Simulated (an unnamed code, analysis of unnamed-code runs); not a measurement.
# Al2O3 (R-3c): N_O, q = 0, part 2 of 2

One charge state (0) of a substitutional impurity in Al2O3 (R-3c), run in a cell of 80 host atoms with 1 O taken out and 1 N put in.

unnamed code; plane-wave PAW DFT, PBE; relaxation and single points of a defect supercell.

So far: Set-up; Relaxing the atoms, PBE.

## Step 3: Levels and charges at this geometry

Level of this step: plane-wave PAW DFT, PBE; single point of a neutral defect supercell on the structure relaxed with PBE; PAW set soft_1 (unnamed code).

This run also reports how far each state near the gap is spread, and the spin density at the nuclei.

q0_M1.point/input.yaml

```yaml
crystal:
  checkpoint: "../q0_M1.relax_smeared.run"
  host: checkpoint
basis:
  ecutwfc: 420
  xc_grid: 2
hamiltonian:
  xc: pbe
  pseudopotentials: { kind: paw, paw: { folder: soft_1 } }
kpoints:
  mp_grid: { grid: [1, 1, 1] }
magnetization:
  spin_polarized: true
  initial_magnetization: 1
  spin_locking: { lock_magnetization: hard }
scf:
  occupations: { method: fermi_dirac, width: 0.01 }
  max_iter: 100
output:
  forces: true
  eigenvalues: true
  charged_corrections:
    epsilon: [3.29, 3.29, 3.26]
    static_epsilon: [9.66, 9.66, 11.75]
    defect_position: [0.625, 0.278075, 0.471925]
  eigenstates: { localisation: true }
  populations: true
  efg: {}
checkpoint:
  read: "../q0_M1.relax_smeared.run"
  write: "../q0_M1.point.run"
  compress: false
  write_wavefunctions: false
  write_every: 100000
```

Run with:

```
dft run input.yaml --threads 4 --pin off --max-ram 11304MiB --backend cpu --events-out ev --progress --plain --runs-dir out
```

Numbers of over 12 decimals in the logs are rounded to 6 here.

Output:

```text
[...]
Warning: at least one further symmetry operation maps every atom of the structure, as the run holds it, onto an atom to within 2.67e-5 (fractional), and is not used: no operation is sought that the atoms, as the run holds them, miss by more than 2.00e-5, [...]
crystal.checkpoint: the structure is that of <dir>, a `relax` run, at its step 5: its result, under pbe at a charge of 0 e; 80 atoms read, 0 with a starting moment; crystal.structure_sha256 for this input is
[...]
Crystal: 80 atoms, lattice volume = 700.532 Å³
Basis set: ecut = 420 eV, 13721 PW (Γ), exchange–correlation on 144×144×144 points (8 copies of the dense FFT grid, shifted against one another)
Bands: 272, of which v1, the nominal top of the filled ones, is band 192 counted from 1 (191 counted from 0)
Symmetry: 1 space group operations
[...]
k-points: 1
[...]
Starting moments: Σ|m| = 1 μB on 80 of 80 sites; this step starts from the density that it was given
[...]
SCF iter   1: F=—  HF=-44370.355467 eV  |F-HF|=—  |Δ(HF+E_count)|=         —  Δρ=1.18e-6 (↑8.19e-7 ↓1.18e-6)  dr2=1.69e-8  dr2_m=1.63e-9  M=1.000 μB ∫|m|=1.076 μB  β_m=0.30  ethr=1.39e-11  ⟨swp⟩=4.5  Hψ=1293  notcnv=0
[...]
SCF iter   2: F=-44370.355467 eV  HF=-44370.355467 eV  |F-HF|=5.24e-10  |Δ(HF+E_count)|=   1.68e-9  Δρ=7.65e-7 (↑4.05e-7 ↓7.65e-7)  dr2=5.17e-9  dr2_m=1.03e-9  M=1.000 μB ∫|m|=1.076 μB  ethr=4.42e-12  ⟨swp⟩=2.0  Hψ=935  notcnv=0
SCF 1 converged in 2 iterations: F = -44370.355467 eV  dr2 = 5.17e-9
[...]
SCF converged after 2 iterations
Magnetization: 1.0000 μB (192.0000 up, 191.0000 down)
Absolute magnetization: 1.0778 μB (∫|ρ↑−ρ↓|, with the PAW one-centre terms)
[...]
Per-site moments (μB) at R_I (Å): [(4.428490648523444e-7, 0.768563), (-0.000818908, 0.774990), (-9.002155916420972e-6, 0.772461), [... 77 left out ...]
Free energy (F): -44370.355467 eV
[...]
Internal energy: -44370.355467 eV  (E = F + TS)
E sigma→0 (E₀):  -44370.355467 eV
Fermi energy:    8.427570 (↑ 10.447132, ↓ 8.427570) eV
[...]
--- Forces (eV/Å), atoms counted from 1 ---
  atom   1  Al    -0.00050728     0.00011947     0.00016856
  atom   2  Al    -0.00264273    -0.00106527     0.00071082
  [... 13 atoms left out ...]
  atom  16  O      0.00050537    -0.00107572    -0.00007396
  [... 1 atom left out ...]
  atom  18  O     -0.00070972     0.00034531    -0.00130300
  [... 22 atoms left out ...]
  atom  41  Al    -0.00011781     0.00188449     0.00003172
  [... 7 atoms left out ...]
  atom  49  N      0.00176021    -0.00160795     0.00034498
  [... 3 atoms left out ...]
  atom  53  Al    -0.00094873     0.00098954    -0.00645853
  atom  54  Al     0.00009003    -0.00013519     0.00621407
  [... 2 atoms left out ...]
  atom  57  O     -0.00057313    -0.00087322     0.00195426
  atom  58  O      0.00025852     0.00085310     0.00118021
  [... 21 atoms left out ...]
  atom  80  O      0.00146042    -0.00268189     0.00054792
  max |Σ_I F_I| component: 7.13e-6 eV/Å
--- PAW observables at the nuclei: V_zz in 10²¹ V/m², potentials from the cell's mean, atoms counted from 1 ---
  [... 2 lines on atoms farther from the defect left out ...]
  atom   2  Al V_zz =    -1.837286   η = 0.3882   by run symmetry: allowed
            electrostatic potential = -1231.320978 V   contact ρ = 10123.666087 e/Å³   contact ρ_s (e/Å³): all electrons -0.103771, valence -0.106099
  [... 26 lines on atoms farther from the defect left out ...]
  atom  16  O  V_zz =    -3.760572   η = 0.5611   by run symmetry: allowed
[...]
atom  18  O  V_zz =    -4.020635   η = 0.2489   by run symmetry: allowed
[...]
atom  41  Al V_zz =    -1.837406   η = 0.3889   by run symmetry: allowed
[...]
atom  49  N  V_zz =   +10.897379   η = 0.0877   by run symmetry: allowed
[...]
atom  53  Al V_zz =    -0.816982   η = 0.8399   by run symmetry: allowed
[...]
atom  54  Al V_zz =    -0.818040   η = 0.8393   by run symmetry: allowed
[...]
atom  57  O  V_zz =    -4.084807   η = 0.5429   by run symmetry: allowed
[...]
atom  58  O  V_zz =    -4.019283   η = 0.2492   by run symmetry: allowed
[...]
atom  80  O  V_zz =    -3.760387   η = 0.5607   by run symmetry: allowed
[...]
--- Band table (eV) ---
[...]
--- Löwdin populations: 80 sites ---
  site symbol       q [e]    m [muB]
     0     Al      1.7236    -0.0004
     1     Al      1.7707    -0.0069
  [... 13 atoms left out ...]
    15      O      6.7903     0.0059
  [... 1 atom left out ...]
    17      O      6.7919     0.0041
  [... 22 atoms left out ...]
    40     Al      1.7707    -0.0069
  [... 7 atoms left out ...]
    48      N      5.7257     0.7865
  [... 3 atoms left out ...]
    52     Al      1.7495     0.0041
    53     Al      1.7495     0.0041
  [... 2 atoms left out ...]
    56      O      6.7716     0.0472
    57      O      6.7919     0.0041
  [... 21 atoms left out ...]
    79      O      6.7903     0.0059
  spilling = 0.007553 (of n_electrons = 383.000000)
```

Elapsed: 18 s, on 4 threads of Arm Neoverse V1, shared host; peak memory 1.3 GiB.

States next to the filling edge at the first k-point, on the run's own zero (eigenstates.tsv). The participation number counts the atoms that a state is spread over, of 80; bands count from 0.

```
spin  band  energy (eV)  occupation  participation  largest share on  share
down   185        7.113        1.00           27.5               O37   0.08
down   186        7.220        1.00           39.5               O35   0.06
down   187        7.227        1.00           40.8                O9   0.04
down   188        7.277        1.00           49.1               O38   0.03
down   189        7.571        1.00           10.9               N49   0.26
down   190        7.843        1.00            5.1               N49   0.42
down   191        9.012        0.00            2.3               N49   0.65
down   192       13.266        0.00           79.4               O36   0.01
down   193       15.726        0.00           64.5               O27   0.02
down   194       15.769        0.00           63.3               O19   0.02
down   195       16.297        0.00           76.4              Al11   0.02
  up   186        7.187        1.00           35.7               O27   0.06
  up   187        7.213        1.00           39.5                O9   0.04
  up   188        7.240        1.00           42.5               N49   0.06
  up   189        7.420        1.00           14.2               N49   0.23
  up   190        7.526        1.00            8.8               N49   0.30
  up   191        7.639        1.00            7.0               N49   0.34
  up   192       13.255        0.00           79.5               O36   0.01
  up   193       15.711        0.00           64.6               O27   0.02
  up   194       15.759        0.00           63.6               O19   0.02
  up   195       16.289        0.00           76.9              Al11   0.02
  up   196       16.458        0.00           54.6              Al61   0.04
```

Under PBE at the zone centre alone, the highest filled state is spin down, spread over 5 of 80 atoms, and the lowest empty one, 1.17 eV above it, is spin down, spread over 2 of 80 atoms.

Valence electrons by atom (Löwdin), nearest atoms first, with the excess over far atoms of the same element, which can also hold differences between inequivalent host sites (the log counts sites from 0):

```
atom  distance from the centre (Å)  electrons  excess
 N49                          0.03      5.726       -
Al41                          1.91      1.771   0.046
 Al2                          1.92      1.771   0.046
Al54                          2.00      1.749   0.025
Al53                          2.01      1.749   0.025
 O80                          2.59      6.790   0.001
 O16                          2.59      6.790   0.001
 O58                          2.68      6.792   0.003
```

The largest moments in the atoms' spheres: N49 0.54, O45 0.04, O57 0.04, O20 0.01, O46 0.01, O65 0.01 μB.

Isotropic hyperfine couplings from the contact spin densities (Fermi contact term with core polarisation, no dipolar part), the largest:

```
atom  isotope  distance from the centre (Å)  contact spin density (e/Å³)  A (MHz)
Al41     27Al                          1.91                       -0.104    -17.9
 Al2     27Al                          1.92                       -0.104    -17.9
 N49      14N                          0.03                        0.325     15.6
 O45      17O                          2.70                        0.121    -10.8
 O57      17O                          2.70                        0.121    -10.8
Al53     27Al                          2.01                       0.0290      5.0
Al54     27Al                          2.00                       0.0289      5.0
Al12     27Al                          4.73                       0.0242      4.2
Al61     27Al                          4.73                       0.0242      4.2
 O20      17O                          2.90                       0.0194     -1.7
```

## Step 4: A variation

The same structure is run with another model, to see what that does to the forces and levels; the change is named below.

q0_M1.try0/input.yaml

```yaml
crystal:
  lattice:
    - [4.80788353, 2.77583285, 8.7484142]
    - [-4.80788353, 2.77583285, 8.7484142]
    - [0.0, -5.5516657, 8.7484142]
  atoms:
    - { symbol: Al, position: [0.32291095, 0.32258582, 0.32475236] }
    - { symbol: Al, position: [0.42246585, 0.42879687, 0.42317014] }
    - { symbol: Al, position: [0.0728797, 0.07399563, 0.07470098] }
    - { symbol: Al, position: [0.17685314, 0.17539888, 0.17570755] }
    - { symbol: O, position: [0.22254466, 0.02765456, 0.3748643] }
    - { symbol: O, position: [0.47182255, 0.12454319, 0.27825924] }
    - { symbol: O, position: [0.02918885, 0.37474901, 0.22121284] }
    - { symbol: O, position: [0.37560477, 0.22157462, 0.02772265] }
    - { symbol: O, position: [0.12472992, 0.27779529, 0.47223309] }
    - { symbol: O, position: [0.27755766, 0.47122164, 0.12555698] }
    - { symbol: Al, position: [0.32515623, 0.3222664, 0.82282029] }
    - { symbol: Al, position: [0.42517555, 0.42531582, 0.92714138] }
    - { symbol: Al, position: [0.07526099, 0.07245134, 0.57435431] }
    - { symbol: Al, position: [0.17420236, 0.17567457, 0.67756803] }
    - { symbol: O, position: [0.22039351, 0.02738757, 0.87631666] }
    - { symbol: O, position: [0.46997079, 0.12154107, 0.78259161] }
    - { symbol: O, position: [0.02690911, 0.37516154, 0.72237247] }
    - { symbol: O, position: [0.37105053, 0.22096729, 0.52921766] }
    - { symbol: O, position: [0.12516112, 0.27770428, 0.97177079] }
    - { symbol: O, position: [0.27720411, 0.47151323, 0.62498825] }
    - { symbol: Al, position: [0.32319246, 0.82396761, 0.32439137] }
    - { symbol: Al, position: [0.42636286, 0.92548007, 0.42611292] }
    - { symbol: Al, position: [0.07420772, 0.57354125, 0.07388269] }
    - { symbol: Al, position: [0.17525056, 0.67614227, 0.17647918] }
    - { symbol: O, position: [0.22027236, 0.528817, 0.37527051] }
    - { symbol: O, position: [0.4702206, 0.62735294, 0.27630493] }
    - { symbol: O, position: [0.02635764, 0.87544387, 0.22294712] }
    - { symbol: O, position: [0.37428797, 0.72122593, 0.02877491] }
    - { symbol: O, position: [0.12429025, 0.77825872, 0.47231971] }
    - { symbol: O, position: [0.27705234, 0.97144598, 0.12618307] }
    - { symbol: Al, position: [0.32348074, 0.82321844, 0.82427876] }
    - { symbol: Al, position: [0.42464078, 0.92407596, 0.92876251] }
    - { symbol: Al, position: [0.07260442, 0.5743157, 0.57462303] }
    - { symbol: Al, position: [0.17657866, 0.6753143, 0.67603248] }
    - { symbol: O, position: [0.22309404, 0.52707207, 0.87458442] }
    - { symbol: O, position: [0.47145977, 0.62360765, 0.778218] }
    - { symbol: O, position: [0.02906225, 0.87370521, 0.72263567] }
    - { symbol: O, position: [0.37559795, 0.72083993, 0.52793823] }
    - { symbol: O, position: [0.12472778, 0.77746131, 0.97256217] }
    - { symbol: O, position: [0.27778765, 0.9704501, 0.62557797] }
    - { symbol: Al, position: [0.82700681, 0.32683306, 0.32122296] }
    - { symbol: Al, position: [0.92654375, 0.4252622, 0.42744606] }
    - { symbol: Al, position: [0.5740672, 0.07361682, 0.07409001] }
    - { symbol: Al, position: [0.67515237, 0.17622299, 0.17726598] }
    - { symbol: O, position: [0.71900178, 0.03253663, 0.37786374] }
    - { symbol: O, position: [0.97225629, 0.12503082, 0.27851147] }
    - { symbol: O, position: [0.52650224, 0.37588491, 0.22013429] }
    - { symbol: O, position: [0.87385695, 0.22207969, 0.02918905] }
    - { symbol: "N", position: [0.62472621, 0.28160141, 0.4684328] }
    - { symbol: O, position: [0.77924499, 0.47371515, 0.12266722] }
    - { symbol: Al, position: [0.82309279, 0.32390919, 0.82454606] }
    - { symbol: Al, position: [0.92626106, 0.42563793, 0.92605383] }
    - { symbol: Al, position: [0.56717701, 0.07507664, 0.58013937] }
    - { symbol: Al, position: [0.68228279, 0.16990619, 0.67493355] }
    - { symbol: O, position: [0.72283638, 0.02675061, 0.87608532] }
[... 5 lines left out ...]
    - { symbol: Al, position: [0.82428795, 0.82287152, 0.32470607] }
    - { symbol: Al, position: [0.92429843, 0.92720824, 0.42774724] }
    - { symbol: Al, position: [0.57431178, 0.57387888, 0.07364783] }
    - { symbol: Al, position: [0.67514716, 0.67636455, 0.17615179] }
[... 4 lines left out ...]
    - { symbol: O, position: [0.62488962, 0.77884048, 0.47205171] }
    - { symbol: O, position: [0.77799889, 0.97180079, 0.12642023] }
    - { symbol: Al, position: [0.82481154, 0.82127249, 0.82594953] }
    - { symbol: Al, position: [0.9259772, 0.92574705, 0.92680679] }
    - { symbol: Al, position: [0.57429494, 0.57276412, 0.57380703] }
    - { symbol: Al, position: [0.67538816, 0.67593442, 0.67640995] }
    - { symbol: O, position: [0.72109721, 0.5282636, 0.87501821] }
    - { symbol: O, position: [0.9724004, 0.62384818, 0.77857117] }
    - { symbol: O, position: [0.52662673, 0.87393383, 0.72327702] }
    - { symbol: O, position: [0.87385019, 0.7223033, 0.52844736] }
    - { symbol: O, position: [0.62472923, 0.77796397, 0.97206014] }
    - { symbol: O, position: [0.7794837, 0.96745314, 0.62846644] }
  host:
    repeats: [2, 2, 2]
    atoms:
      - { symbol: Al, position: [0.64788771, 0.64788771, 0.64788771] }
      - { symbol: Al, position: [0.85211229, 0.85211229, 0.85211229] }
      # ... 8 more atoms of the perfect host
basis:
  ecutwfc: 420
  xc_grid: 2
hamiltonian:
  xc: pbe
  dispersion: d4
  pseudopotentials: { kind: paw, paw: { folder: soft_1 } }
kpoints:
  mp_grid: { grid: [1, 1, 1] }
magnetization:
  spin_polarized: true
  initial_magnetization: 1
  spin_locking: { lock_magnetization: hard }
scf:
  occupations: { method: fermi_dirac, width: 0.01 }
  max_iter: 100
output:
  forces: true
  eigenvalues: true
  charged_corrections:
    epsilon: [3.29, 3.29, 3.26]
    static_epsilon: [9.66, 9.66, 11.75]
    defect_position: [0.625, 0.278075, 0.471925]
accuracy: low
```

Output:

```text
[...]
Crystal: 80 atoms, lattice volume = 700.532 Å³
Basis set: ecut = 420 eV, 13721 PW (Γ), exchange–correlation on 144×144×144 points (8 copies of the dense FFT grid, shifted against one another)
Bands: 272, of which v1, the nominal top of the filled ones, is band 192 counted from 1 (191 counted from 0)
Symmetry: 1 space group operations
[...]
k-points: 1
[...]
Starting moments: Σ|m| = 1 μB on 80 of 80 sites
[...]
SCF iter   1: F=—  HF=-44422.086872 eV  |F-HF|=—  |Δ(HF+E_count)|=         —  Δρ=6.50e-2 (↑6.50e-2 ↓6.37e-2)  dr2=1.21e2  dr2_m=2.56e-2  M=1.000 μB ∫|m|=1.003 μB  β_m=0.30  ethr=3.10e-3  ⟨swp⟩=7.0  Hψ=2537  notcnv=0  defer=48
[...]
SCF iter  11: F=-44391.464148 eV  HF=-44391.464148 eV  |F-HF|=5.53e-9  |Δ(HF+E_count)|=   1.27e-7  Δρ=1.39e-6 (↑1.39e-6 ↓1.33e-6)  dr2=3.57e-8  dr2_m=1.34e-9  M=1.000 μB ∫|m|=1.076 μB  ethr=2.61e-11  ⟨swp⟩=17.0  Hψ=3439  notcnv=0
SCF 1 converged in 11 iterations: F = -44391.464148 eV  dr2 = 3.57e-8
[...]
SCF converged after 11 iterations
Stability checked in part: among states of this total moment the steps that led to this state did not find it unstable. No probe was made; neither looks for a lower state of another moment (fixed_total_moment; see scf.lower_state_search)
Magnetization: 1.0000 μB (192.0000 up, 191.0000 down)
Absolute magnetization: 1.0778 μB (∫|ρ↑−ρ↓|, with the PAW one-centre terms)
[...]
Per-site moments (μB) at R_I (Å): [(4.975792326813666e-7, 0.768563), (-0.000819137, 0.774990), (-8.981919098473706e-6, 0.772461), [... 77 left out ...]
Free energy (F): -44391.464148 eV
[...]
Internal energy: -44391.464148 eV  (E = F + TS)
E sigma→0 (E₀):  -44391.464148 eV
Fermi energy:    8.427510 (↑ 10.447098, ↓ 8.427510) eV
[...]
--- Forces (eV/Å), atoms counted from 1 ---
  atom   1  Al     0.00008441    -0.00079431    -0.00505690
  atom   2  Al     0.00311194    -0.00019105     0.01028881
  [... 13 atoms left out ...]
  atom  16  O     -0.00367988    -0.00954059    -0.00278615
  [... 1 atom left out ...]
  atom  18  O      0.00309208    -0.00857063    -0.00242256
  [... 22 atoms left out ...]
  atom  41  Al    -0.00375641    -0.00267150    -0.00951711
  [... 7 atoms left out ...]
  atom  49  N     -0.00217885     0.00520188     0.00032740
  [... 3 atoms left out ...]
  atom  53  Al    -0.00464179     0.00455757    -0.00890050
  atom  54  Al    -0.00111321     0.00485823     0.00866156
  [... 2 atoms left out ...]
  atom  57  O      0.00395537     0.00609470     0.00259682
  atom  58  O      0.00607334    -0.00690161     0.00230232
  [... 21 atoms left out ...]
  atom  80  O      0.01088600    -0.00330918     0.00326061
  max |Σ_I F_I| component: 7.35e-6 eV/Å
--- Band table (eV) ---
[...]
```

Run time: 21 s. Hardware: 4 threads; peak memory 1.4 GiB.

The run converged with other settings, drawn as a test and not checked for convergence; the results below rest on the first set.

What was changed: accuracy = "low" and hamiltonian.dispersion = "d4".

From the caveats of place-levels on the PBE run of this state at the zone centre alone, each cut to its opening words:

- charge 0 (1 μB): its only k-point is the zone centre, where a defect's energies can be off by tenths of an eV or more
- charge 0 (1 μB): flagged: stability check not made

## Step 5: What came out

```yaml
charge: 0
total_moment: 1.00 μB, locked in the input
energy_gained_in_the_first_finished_relaxation_of_this_state_as_set_up: 1.93 eV, from the randomly displaced start
largest_displacement_from_the_ideal_sites: 0.06 Å
neighbours_of_n49: Al 1.90, Al 1.90, Al 2.03, Al 2.03, O 2.62, O 2.62 Å
move_of_n49_off_its_site: 0.04 Å
highest_filled_state_at_the_first_k_point: spin down, spread over 5 of 80 atoms
lowest_empty_state_at_the_first_k_point: 1.17 eV above it, spin down, spread over 2 of 80 atoms
largest_moment_in_an_atom_s_sphere: 0.54 μB on N49
largest_contact_hyperfine_coupling: -17.9 MHz (27Al, Al41)
```

What this shows: At charge 0 the cell relaxes by 1.93 eV from its start (a figure that depends in part on that start) in its first finished relaxation; after the last one (PBE) atoms stand up to 0.06 Å from the ideal sites; at the first k-point the highest filled state is spread over 5 of 80 atoms and the lowest empty one lies 1.17 eV above it. place-levels (PBE) holds charge 0 at 1 μB, and puts (+1/0) at 0.40 eV above the valence top, with a gap of 5.85 eV. The energy fell by 1.931 eV from the randomly displaced start; against the sites as typed, Al53 ends farthest off, by 0.06 Å, once the mean shift is taken out. Limits: sampling at the zone centre alone can move energies of charged and open-shell states by tenths of an eV or more in cells of this size; PBE makes the gap too small and tends to spread out bound carriers.

[Logs are printed without paths, hosts, clocks, repeated set-up lines and the standing remarks that a program may print on its own settings, such as how far it seeks lower states.]

[Hosts, paths, dates, database ids (printed as entryN), source tags and the programs' standing remarks are cut or masked in the printed files.]

[A defect's name tells the site on which it was built; relaxed atoms can leave that site.]

[For some hosts the program warned that the k-mesh of the response run may be too coarse for force constants and the static dielectric constant; such warnings are not shown here.]
